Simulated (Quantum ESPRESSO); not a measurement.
# Monolayer T-TiS2: surface electronic structure, part 4 of 5

Aim: the bands that angle-resolved photoemission would see on monolayer T-TiS2, and the vacuum level.

Quantum ESPRESSO 7.5; DFT, PBEsol, plane waves, ultrasoft GBRV pseudopotentials, scalar-relativistic.

So far, gap on the k-mesh (eV): step 3 (relaxation) 0.0560; step 4 (self-consistent run) 0.0671.

## Step 6: Bands by layer

The bands are solved at chosen points on the fixed potential, and their plane-wave coefficients give each state's share by layer.

The input, bands.in:

```
&control
  calculation = 'bands'
  prefix = 'pes'
  outdir = './tmp'
  pseudo_dir = './pp'
  verbosity = 'high'
/
&system
  ibrav = 0
  nat = 3
  ntyp = 2
  ecutwfc = 40.0
  ecutrho = 200.0
  occupations = 'smearing'
  nbnd = 20
  smearing = 'fd'
  degauss = 0.00147
/
&electrons
  conv_thr = 1.8e-08
  mixing_beta = 0.3
  electron_maxstep = 120
  mixing_mode = 'local-TF'
  diago_full_acc = .true.
/
ATOMIC_SPECIES
S 32.0600 s_pbesol_v1.4.uspp.F.UPF
Ti 47.8670 ti_pbesol_v1.4.uspp.F.UPF
CELL_PARAMETERS angstrom
 3.412000230 0.000000000 0.000000000
 -1.706000110 2.954877500 0.000000000
 0.000000000 0.000000000 17.847501030
ATOMIC_POSITIONS crystal
S 0.333333330 0.666666670 0.578022540
Ti 0.000000000 0.000000000 0.500000000
S 0.666666670 0.333333330 0.421977460
K_POINTS crystal
48
 0.33333333 0.33333333 0.00000000 1
 0.31666667 0.31666667 0.00000000 1
 0.30000000 0.30000000 0.00000000 1
 0.28333333 0.28333333 0.00000000 1
 0.26666667 0.26666667 0.00000000 1
 0.25000000 0.25000000 0.00000000 1
 ! [... 40 more points ...]
 0.36666667 0.26666667 0.00000000 1
 0.35000000 0.30000000 0.00000000 1
```

The run is started by

```bash
> OMP_NUM_THREADS=1 mpirun -n 4 pw.x -nk 4 -in bands.in > bands.out
```

The program printed:

```text
[banner, memory and clock lines left out]
Program PWSCF v.7.5 starts

          URL

     Atomic positions and unit cell read from directory:
     ./tmp/pes.save/

     Message from routine setup:
     using ibrav=0 with symmetry is DISCOURAGED, use correct ibrav instead

     G-vector sticks info

     bravais-lattice index     =            0
     lattice parameter (alat)  =       6.4477  a.u.
     unit-cell volume          =    1214.2904 (a.u.)^3
     number of atoms/cell      =            3
     number of atomic types    =            2
     number of electrons       =        24.00
     number of Kohn-Sham states=           20
     kinetic-energy cutoff     =      40.0000  Ry
     charge density cutoff     =     200.0000  Ry
     Exchange-correlation= SLA  PW   PSX  PSC
                           (   1   4  10   8   0   0   0)

     celldm(1)=   6.447746  celldm(2)=   0.000000  celldm(3)=   0.000000
     celldm(4)=   0.000000  celldm(5)=   0.000000  celldm(6)=   0.000000

     crystal axes: (cart. coord. in units of alat)
               a(1) = (   1.000000   0.000000   0.000000 )
               a(2) = (  -0.500000   0.866025   0.000000 )
               a(3) = (   0.000000   0.000000   5.230803 )

     reciprocal axes: (cart. coord. in units 2 pi/alat)
               b(1) = (  1.000000  0.577351 -0.000000 )
               b(2) = (  0.000000  1.154701  0.000000 )
               b(3) = (  0.000000 -0.000000  0.191175 )

     PseudoPot. # 1 for S  read from file:
     ./pp/s_pbesol_v1.4.uspp.F.UPF
     Pseudo is Ultrasoft + core correction, Zval =  6.0
     Generated by new atomic code, or converted to UPF format
     Using radial grid of  907 points,  6 beta functions with:
                l(1) =   0
                l(2) =   0
                l(3) =   1
                l(4) =   1
                l(5) =   2
                l(6) =   2
     Q(r) pseudized with  8 coefficients,  rinner =    1.300   1.300   1.300
                                                       1.300   1.300

     PseudoPot. # 2 for Ti read from file:
     ./pp/ti_pbesol_v1.4.uspp.F.UPF
     Pseudo is Ultrasoft + core correction, Zval = 12.0
     Generated by new atomic code, or converted to UPF format
     Using radial grid of  851 points,  6 beta functions with:
                l(1) =   0
                l(2) =   0
                l(3) =   1
                l(4) =   1
                l(5) =   2
                l(6) =   2
     Q(r) pseudized with  6 coefficients,  rinner =    1.000   1.000   1.000
                                                       1.000   1.000

     atomic species   valence    mass     pseudopotential
     S                 6.00    32.06000     S ( 1.00)
     Ti               12.00    47.86700     Ti( 1.00)

     12 Sym. Ops., with inversion, found

                                    s                        frac. trans.

      isym =  1     identity

 cryst.   s( 1) = (     1          0          0      )
                  (     0          1          0      )
                  (     0          0          1      )

 cart.    s( 1) = (  1.0000000  0.0000000  0.0000000 )
                  (  0.0000000  1.0000000  0.0000000 )
                  (  0.0000000  0.0000000  1.0000000 )

      isym =  2     180 deg rotation - cart. axis [1,0,0]

 cryst.   s( 2) = (     1          0          0      )
                  (    -1         -1          0      )
                  (     0          0         -1      )

 cart.    s( 2) = (  1.0000000 -0.0000000  0.0000000 )
                  (  0.0000000 -1.0000000  0.0000000 )
                  (  0.0000000  0.0000000 -1.0000000 )

      isym =  3     120 deg rotation - cryst. axis [0,0,1]

 cryst.   s( 3) = (     0          1          0      )
                  (    -1         -1          0      )
                  (     0          0          1      )

 cart.    s( 3) = ( -0.5000000 -0.8660258  0.0000000 )
                  (  0.8660250 -0.5000000  0.0000000 )
                  (  0.0000000  0.0000000  1.0000000 )

      isym =  4     120 deg rotation - cryst. axis [0,0,-1]

 cryst.   s( 4) = (    -1         -1          0      )
                  (     1          0          0      )
                  (     0          0          1      )

 cart.    s( 4) = ( -0.5000000  0.8660258  0.0000000 )
                  ( -0.8660250 -0.5000000  0.0000000 )
                  (  0.0000000  0.0000000  1.0000000 )

      isym =  5     180 deg rotation - cryst. axis [0,1,0]

 cryst.   s( 5) = (    -1         -1          0      )
[...]
cart.    s( 5) = ( -0.5000000 -0.8660258  0.0000000 )
[...]
isym =  6     180 deg rotation - cryst. axis [1,1,0]

 cryst.   s( 6) = (     0          1          0      )
[...]
cart.    s( 6) = ( -0.5000000  0.8660258  0.0000000 )
[...]
isym =  7     inversion

 cryst.   s( 7) = (    -1          0          0      )
[...]
cart.    s( 7) = ( -1.0000000 -0.0000000  0.0000000 )
[...]
isym =  8     inv. 180 deg rotation - cart. axis [1,0,0]

 cryst.   s( 8) = (    -1          0          0      )
[...]
cart.    s( 8) = ( -1.0000000  0.0000000  0.0000000 )
[...]
isym =  9     inv. 120 deg rotation - cryst. axis [0,0,1]

 cryst.   s( 9) = (     0         -1          0      )
[...]
cart.    s( 9) = (  0.5000000  0.8660258  0.0000000 )
[...]
isym = 10     inv. 120 deg rotation - cryst. axis [0,0,-1]

 cryst.   s(10) = (     1          1          0      )
[...]
cart.    s(10) = (  0.5000000 -0.8660258  0.0000000 )
[...]
isym = 11     inv. 180 deg rotation - cryst. axis [0,1,0]

 cryst.   s(11) = (     1          1          0      )
                  (     0         -1          0      )
                  (     0          0          1      )

 cart.    s(11) = (  0.5000000  0.8660258  0.0000000 )
                  (  0.8660250 -0.5000000  0.0000000 )
                  (  0.0000000  0.0000000  1.0000000 )

      isym = 12     inv. 180 deg rotation - cryst. axis [1,1,0]

 cryst.   s(12) = (     0         -1          0      )
                  (    -1          0          0      )
                  (     0          0          1      )

 cart.    s(12) = (  0.5000000 -0.8660258  0.0000000 )
                  ( -0.8660250 -0.5000000  0.0000000 )
                  (  0.0000000  0.0000000  1.0000000 )

   Cartesian axes

     site n.     atom                  positions (alat units)
         1        S      tau(   1) = (  -0.0000000   0.5773500   3.0235220  )
[...]
k(    8) = (   0.2166667   0.3752779   0.0000000), wk =   0.0416667
        k(    9) = (   0.2000000   0.3464103   0.0000000), wk =   0.0416667
        k(   10) = (   0.1833333   0.3175428   0.0000000), wk =   0.0416667
        k(   11) = (   0.1666667   0.2886753   0.0000000), wk =   0.0416667
        k(   12) = (   0.1500000   0.2598077   0.0000000), wk =   0.0416667
        k(   13) = (   0.1333333   0.2309402   0.0000000), wk =   0.0416667
        k(   14) = (   0.1166667   0.2020727   0.0000000), wk =   0.0416667
        k(   15) = (   0.1000000   0.1732052   0.0000000), wk =   0.0416667
        k(   16) = (   0.0833333   0.1443376   0.0000000), wk =   0.0416667
[...]
cryst. coord.
[...]
k(   41) = (   0.4666667   0.0666667   0.0000000), wk =   0.0416667
        k(   42) = (   0.4500000   0.1000000   0.0000000), wk =   0.0416667
        k(   43) = (   0.4333333   0.1333333   0.0000000), wk =   0.0416667
        k(   44) = (   0.4166667   0.1666667   0.0000000), wk =   0.0416667
        k(   45) = (   0.4000000   0.2000000   0.0000000), wk =   0.0416667
        k(   46) = (   0.3833333   0.2333333   0.0000000), wk =   0.0416667
        k(   47) = (   0.3666667   0.2666667   0.0000000), wk =   0.0416667
        k(   48) = (   0.3500000   0.3000000   0.0000000), wk =   0.0416667

     Dense  grid:    58081 G-vectors     FFT dimensions: (  30,  30, 160)

     Smooth grid:    41385 G-vectors     FFT dimensions: (  25,  25, 135)

     Dynamical RAM for                 wfc:       1.58 MB

     Dynamical RAM for     wfc (w. buffer):       1.58 MB

     Dynamical RAM for           str. fact:       1.77 MB

     Dynamical RAM for           local pot:       0.00 MB

     Dynamical RAM for          nlocal pot:       4.27 MB

     Dynamical RAM for                qrad:       2.27 MB

     Dynamical RAM for          rho,v,vnew:       5.95 MB

     Dynamical RAM for           G-vectors:       3.64 MB

     Dynamical RAM for          h,s,v(r/c):       0.07 MB

     Dynamical RAM for          <psi|beta>:       0.02 MB

     Dynamical RAM for                 psi:       3.17 MB

     Dynamical RAM for                hpsi:       3.17 MB

     Dynamical RAM for                spsi:       3.17 MB

     Dynamical RAM for      wfcinit/wfcrot:       3.18 MB

     Dynamical RAM for           addusdens:      42.32 MB

     Check: negative core charge=   -0.000001

     The potential is recalculated from file :
     ./tmp/pes.save/charge-density

     negative rho (up, down):  3.947E-03 0.000E+00
     Starting wfcs are   18 randomized atomic wfcs +    2 random wfcs

     Band Structure Calculation
     Davidson diagonalization with overlap

     Computing kpt #:     1  of    12 on this pool

     Computing kpt #:     2  of    12 on this pool

     Computing kpt #:     3  of    12 on this pool

     Computing kpt #:     4  of    12 on this pool

     Computing kpt #:     5  of    12 on this pool

     Computing kpt #:     6  of    12 on this pool

     Computing kpt #:     7  of    12 on this pool

     Computing kpt #:     8  of    12 on this pool

     Computing kpt #:     9  of    12 on this pool

     Computing kpt #:    10  of    12 on this pool

     Computing kpt #:    11  of    12 on this pool

     Computing kpt #:    12  of    12 on this pool

     ethr =  7.50E-11,  avg # of iterations = 56.3

     End of band structure calculation

          k = 0.3333 0.5774 0.0000 (  5172 PWs)   bands (ev):

   -58.8914 -35.2864 -35.2863 -35.2244 -13.3295 -13.3295  -5.7425  -5.7425
    -5.5875  -4.1273  -3.8708  -3.8708  -0.4405   0.1432   0.1432   1.8069
     1.8069   6.1853   6.8224   6.8224

          k = 0.3167 0.5485 0.0000 (  5178 PWs)   bands (ev):

   -58.8914 -35.2928 -35.2792 -35.2245 -13.3362 -13.3334  -5.8355  -5.7558
    -5.4527  -4.1542  -3.8892  -3.8203  -0.4440   0.1277   0.1524   1.6857
     1.9428   6.1851   6.6992   6.8572

          k = 0.3000 0.5196 0.0000 (  5166 PWs)   bands (ev):

   -58.8916 -35.2978 -35.2719 -35.2248 -13.3626 -13.3408  -5.9353  -5.7644
    -5.2576  -4.1991  -3.9331  -3.7145  -0.4494   0.1060   0.1530   1.5816
     2.0845   6.1900   6.4793   6.9005

          k = 0.2833 0.4907 0.0000 (  5164 PWs)   bands (ev):

   -58.8919 -35.3011 -35.2646 -35.2254 -13.4107 -13.3521  -5.9864  -5.7688
    -5.0587  -4.2281  -4.0048  -3.5826  -0.4550   0.0798   0.1457   1.4981
     2.2143   6.1993   6.2538   6.9426

          k = 0.2667 0.4619 0.0000 (  5168 PWs)   bands (ev):

   -58.8923 -35.3026 -35.2574 -35.2263 -13.4808 -13.3675  -5.9839  -5.7685
    -4.8649  -4.2280  -4.1034  -3.4351  -0.4665   0.0502   0.1407   1.4348
     2.3145   6.0562   6.1964   6.9650

          k = 0.2500 0.4330 0.0000 (  5150 PWs)   bands (ev):

   -58.8929 -35.3020 -35.2503 -35.2275 -13.5718 -13.3870  -5.9280  -5.7625
    -4.6830  -4.2248  -4.1940  -3.2771  -0.4921   0.0172   0.1518   1.3882
     2.3699   5.8957   6.1384   6.8562

          k = 0.2333 0.4041 0.0000 (  5159 PWs)   bands (ev):

   -58.8936 -35.2995 -35.2436 -35.2289 -13.6812 -13.4104  -5.8221  -5.7487
    -4.5235  -4.3581  -4.1250  -3.1126  -0.5340  -0.0189   0.1852   1.3556
     2.3705   5.7651   5.9687   6.6566

          k = 0.2167 0.3753 0.0000 (  5163 PWs)   bands (ev):

   -58.8945 -35.2949 -35.2374 -35.2302 -13.8054 -13.4373  -5.7240  -5.6731
    -4.5300  -4.3563  -4.0225  -2.9464  -0.5855  -0.0576   0.2350   1.3370
     2.3154   5.6418   5.7036   6.4746

          k = 0.2000 0.3464 0.0000 (  5181 PWs)   bands (ev):

[...]
2.2130   5.4064   5.4984   6.2667

          k = 0.1833 0.3175 0.0000 (  5185 PWs)   bands (ev):

[...]
2.0782   5.1117   5.3225   6.0348

          k = 0.1667 0.2887 0.0000 (  5217 PWs)   bands (ev):

[...]
1.9293   4.8328   5.1219   5.7971

          k = 0.1500 0.2598 0.0000 (  5221 PWs)   bands (ev):

[...]
1.7864   4.5751   4.9124   5.5656

          k = 0.1333 0.2309 0.0000 (  5227 PWs)   bands (ev):

[...]
1.6707   4.3409   4.7070   5.3464

          k = 0.1167 0.2021 0.0000 (  5225 PWs)   bands (ev):

[...]
1.7517   4.1311   4.5146   5.1426

          k = 0.1000 0.1732 0.0000 (  5235 PWs)   bands (ev):

[...]
1.8779   3.9465   4.3407   4.9556

          k = 0.0833 0.1443 0.0000 (  5225 PWs)   bands (ev):

[...]
1.9948   3.7871   4.1887   4.7869

[...]
k = 0.4667 0.3464 0.0000 (  5160 PWs)   bands (ev):

[...]
2.5947   4.9364   5.1867   6.5593

          k = 0.4500 0.3753 0.0000 (  5158 PWs)   bands (ev):

[...]
2.5521   5.1721   5.3497   6.7628

          k = 0.4333 0.4041 0.0000 (  5164 PWs)   bands (ev):

[...]
2.4909   5.4381   5.5464   7.0401

          k = 0.4167 0.4330 0.0000 (  5168 PWs)   bands (ev):

[...]
2.4107   5.7133   5.7485   7.1576

          k = 0.4000 0.4619 0.0000 (  5178 PWs)   bands (ev):

   -58.8920 -35.3114 -35.2534 -35.2256 -13.4301 -13.3391  -6.3590  -5.6546
    -4.7043  -4.2963  -3.8969  -3.5645  -0.6410   0.0952   0.1838   1.6152
     2.3121   5.9275   5.9893   7.0323

          k = 0.3833 0.4907 0.0000 (  5172 PWs)   bands (ev):

   -58.8917 -35.3059 -35.2619 -35.2251 -13.3939 -13.3342  -6.2110  -5.6792
    -4.9608  -4.2611  -3.9017  -3.6535  -0.5438   0.1248   0.1512   1.5899
     2.1975   6.0627   6.2622   6.9132

          k = 0.3667 0.5196 0.0000 (  5176 PWs)   bands (ev):

   -58.8915 -35.2998 -35.2705 -35.2247 -13.3623 -13.3305  -6.0474  -5.7032
    -5.2168  -4.2112  -3.8869  -3.7494  -0.4796   0.1336   0.1439   1.6174
     2.0707   6.1449   6.5233   6.8359

          k = 0.3500 0.5485 0.0000 (  5168 PWs)   bands (ev):

   -58.8914 -35.2932 -35.2788 -35.2245 -13.3395 -13.3288  -5.8743  -5.7248
    -5.4461  -4.1562  -3.8727  -3.8348  -0.4481   0.1331   0.1496   1.6934
     1.9379   6.1792   6.7407   6.8093

     XML data file, pseudopotentials, collected wavefunctions

                                        0.00s GPU  (     669 calls)
```

Elapsed: 37 s, on 4 MPI ranks of AMD EPYC (Zen 3), shared host.

A(k,E), total over k along the path and E. Zero: valence-band maximum.

Ten even steps from '0' (0.02 eV⁻¹) to '9' (3.32 eV⁻¹), each cell a mean:
```
643222466542113444442111133456
122333322100000123210000001111
111112211100000011122222111111
777665444321112345665555566777
555554455554445543222222223445
112223344567676533211111123221
000000011125962222333333321000
000000011146465211111111100000
000001334772126765321111000000
000133224533333434566444311000
223322344211111131123455664322
985445442111111134222233346789
445885444456665435545666777544
124334433432123432443211112421
653246674210001146644333333356
776653212332223332243222222467
111100000011211000012321123321
000000000000000000000123321000
000000000000000000000000000000
000000000000000000000000000000
000000000000000000000000000000
000000000000000000000000000000
```
Columns: k along the path (Å⁻¹) from 0 to 2.90; rows upwards: E (eV) from -7.67 to 3.39.

A(k,E), top over k along the path and E. Zero: valence-band maximum.

Ten even steps from '_' (0.01 eV⁻¹) to '@' (0.97 eV⁻¹), each cell a mean:
```
==--::....::--++**++==::..::--==--------::..____..::--::--==
__....::::::::::....__________..::::..________________....__
__________........______________........____________________
::::::::::::::::--::....__....::------::::..______....::::::
....::::::::------====------====--::....____________........
______......::::::--====--====--::......__________..::..____
__________________....==%%++::......::::::::::::::..________
______________......==##++##++::......______....____________
__________::====++%%%%::..::##%%##**==::........____________
______::====::--++++==========++--==**####++++++--....______
::::====::::--====::............--....::--++++++####++--::::
@@%%**==++**++==::..............--==::::::::------==**##@@@@
++++**%%%%++====----==++++++==----++++==++********##%%**++++
..--++==--====::::--::......::--::::==++--::......::::==--..
**++----==******==....________..--++++++========--------++**
%%######++--::..::----::::::----::::::==--::::::::::--==**%%
..........__________..........________..::--::..::::----::..
__________________________________________..::----::..______
____________________________________________________________
____________________________________________________________
____________________________________________________________
____________________________________________________________
```
Columns: k along the path (Å⁻¹) from 0 to 2.90; rows upwards: E (eV) from -7.67 to 3.39.

(Continued in part 5 of 5.)

[Logs are printed without paths, hosts, clocks, repeated set-up lines and the standing remarks that a program may print on its own settings, such as how far it seeks lower states.]

[Hosts, paths, dates, database ids (printed as entryN), source tags and the programs' standing remarks are cut or masked in the printed files.]

[Maps of the electrostatic potential energy from the unnamed code leave out the sawtooth potential of an applied field or a dipole correction, so their vacuum need not be flat; work functions include it.]
